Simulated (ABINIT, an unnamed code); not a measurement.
# A GW run on SnS (Pnma) in ABINIT, with inputs changed, part 2 of 2

What do changed inputs do to GW on SnS (Pnma)?

ABINIT 10.8.3; PBE and many-body steps on it, plane waves. Known limits of the many-body steps: not at the basis limit; no spin-orbit coupling; coarse k mesh.

So far. Step 3 (Base): The gap on the mesh goes from 1.03 eV to 1.31 eV, a correction of +0.28 eV. Step 4 (Broadening of the poles): Against G0W0 in ABINIT (1×4×4 mesh, 184 bands, screening to 114.3 eV, Godby-Needs plasmon pole), the gap moves by +0.000 eV.

## Step 5: A keyword of another program

Level of this step: G0W0 on PBE, plane waves, norm-conserving pseudopotentials (ABINIT).

Contents of run.abi:

```
acell 3*1.0 Angstrom
rprim 
  11.200000000000 0.000000000000 0.000000000000
  0.000000000000 3.987000000000 0.000000000000
  0.000000000000 0.000000000000 4.334000000000
ntypat 2
znucl 50 16
natom 8
typat 1 1 1 1 2 2 2 2
xred 
  0.119400000000 0.250000000000 0.119800000000
  0.380600000000 0.750000000000 0.619800000000
  0.619400000000 0.250000000000 0.380200000000
  0.880600000000 0.750000000000 0.880200000000
  0.850800000000 0.250000000000 0.479300000000
  0.649200000000 0.750000000000 0.979300000000
  0.350800000000 0.250000000000 0.020700000000
  0.149200000000 0.750000000000 0.520700000000
pp_dirpath "pseudos"
pseudos "Sn.upf, S.upf"
ecut 38
ngkpt 1 4 4
nshiftk 1
shiftk 0 0 0
kptopt 1
chksymbreak 0
istwfk *1
occopt 1
irdwfk 1
optdriver 4
nband 184
gwcalctyp 0
ecutsigx 38
symsigma 1
nkptgw 3
kptgw 
  0.0000000000 0.0000000000 0.5000000000
  0.0000000000 0.0000000000 0.0000000000
  0.0000000000 0.2500000000 0.0000000000
bdgw 
  55 58
  55 58
  55 58
ecuteps 4.2
irdscr 1
ppmodel 1
nomega 100
indata_prefix "in"
outdata_prefix "out"
tmpdata_prefix "tmp"
```

Started as:

```console
$ OMP_NUM_THREADS=1 mpirun -n 8 abinit run.abi > log
```

The log of the run:

```text
.Version 10.8.3 of ABINIT. v10.8.2 released Aug 2026.

 Symmetries : space group Pn m a (# 62); Bravais oP (primitive ortho.)
================================================================================
 Values of the parameters that define the memory need of the present run
     intxc =       0    ionmov =       0      iscf =       7    lmnmax =       6
     lnmax =       6     mgfft =     120  mpssoang =       3    mqgrid =    5874
     natom =       8  nloc_mem =       1    nspden =       1   nspinor =       1
    nsppol =       1      nsym =       8    n1xccc =    2501    ntypat =       2
    occopt =       1   xclevel =       2
-    mband =         184        mffmem =           1         mkmem =           2
       mpw =       14643          nfft =      259200          nkpt =           9
================================================================================
  Rough estimation (10% accuracy) of disk space for files :
================================================================================

--------------------------------------------------------------------------------
------------- Echo of variables that govern the present computation ------------
--------------------------------------------------------------------------------
 -outvars: echo values of preprocessed input variables --------
            acell      1.8897261259E+00  1.8897261259E+00  1.8897261259E+00 Bohr

             bdgw          55      58      55      58      55      58
      chksymbreak           0
             ecut      3.80000000E+01 Hartree
          ecuteps      4.20000000E+00 Hartree
         ecutsigx      3.80000000E+01 Hartree
          ecutwfn      3.80000000E+01 Hartree
-          fftalg         312
           irdscr           1
           irdwfk           1

[...]
npwwfn       14641
             nsym           8
           ntypat           2
              occ      2.000000  2.000000  2.000000  2.000000  2.000000  2.000000
                       2.000000  2.000000  2.000000  2.000000  2.000000  2.000000
                       2.000000  2.000000  2.000000  2.000000  2.000000  2.000000
                       2.000000  2.000000  2.000000  2.000000  2.000000  2.000000
[...]
2.000000  2.000000  2.000000  2.000000  2.000000  2.000000
   [... 20 further rows ...]
                       0.000000  0.000000  0.000000  0.000000  0.000000  0.000000
                       0.000000  0.000000  0.000000  0.000000
        optdriver           4
            rprim      1.1200000000E+01  0.0000000000E+00  0.0000000000E+00
[...]
spgroup          62

             xred      1.1940000000E-01  2.5000000000E-01  1.1980000000E-01
[...]
3.5080000000E-01  2.5000000000E-01  2.0700000000E-02
                       1.4920000000E-01  7.5000000000E-01  5.2070000000E-01
            znucl       50.00000   16.00000

================================================================================

 chkinp: Checking input parameters for consistency.

--- !ERROR
message: |
    Found token: `NOMEGA` in the input file.
    This name is not one of the registered input variable names (see
    Action: check your input file. Perhaps you mistyped the input variable,
    or specified "img", although this was not permitted for this input variable.

--- !ERROR
message: |
    Found token: `NOMEGA` in the input file.
    This name is not one of the registered input variable names (see
    Action: check your input file. Perhaps you mistyped the input variable,
    or specified "img", although this was not permitted for this input variable.

--- from the log ---
Found token: `NOMEGA` in the input file.
    This name is not one of the registered input variable names (see
    Action: check your input file. Perhaps you mistyped the input variable,
    or specified "img", although this was not permitted for this input variable.
```

The run stopped with an error.

The program's words: Found token: `NOMEGA` in the input file. This name is not one of the registered input variable names (see Action: check your input file. Perhaps you mistyped the input variable, or specified "img", although this was not permitted for this input variable.

The fault put into this input: a keyword of another program.

## Step 6: Side by side

```csv
run,mesh,bands,screening cutoff (eV),DFT gap (eV),gap on the mesh (eV),direct (eV),ε∞ used
base,1×4×4,184,114.3,1.028,1.310,1.680,13.13
broadening of the poles,1×4×4,184,114.3,1.028,1.310,1.680,13.13
```

## Step 7: Summary of results

| Item | Value |
| --- | --- |
| base | 1.310 eV |
| broadening of the poles | 1.310 eV |
| known limits | not at the basis limit; no spin-orbit coupling; coarse k mesh |

Broadening of the poles: no change against base (keys changed: zcut). Bands and cutoff are finite, so the gap is not at the basis limit. The miss can reach some tenths of an eV and take either sign; the mesh is an error of its own. In the G0W0 runs levels were corrected at 3 k points alone, so a gap called «on the mesh» is the least over those, and an edge elsewhere would be missed. A denser mesh or path gives a starting gap of 0.84 eV: the GW mesh misses a band edge, so its gaps are not the fundamental one. The 1×4×4 mesh is coarse for this cell, which bears on the long-range parts of exchange and screening. The many-body steps are scalar-relativistic: spin-orbit coupling is not in them.

[Paths, hosts, dates, memory and timing lines, banners, echoed tables and standing remarks are left out of the program output.]

[Logs are printed without paths, hosts, clocks, repeated set-up lines and the standing remarks that a program may print on its own settings, such as how far it seeks lower states.]

[Runs of the session that timed out or met a known fault of the program may be left out.]

[Hosts, paths, dates, database ids (printed as entryN), source tags and the programs' standing remarks are cut or masked in the printed files.]

[G0W0 gaps are taken among the corrected bands and points alone; a level outside them can change the order at an edge.]

[Where the unnamed code stands beside ABINIT at settings called matched, ABINIT's density can come from a denser mesh and the files from another edition; pairs whose starting gaps differed by over 0.03 eV were left out, so agreement reads better than it is.]
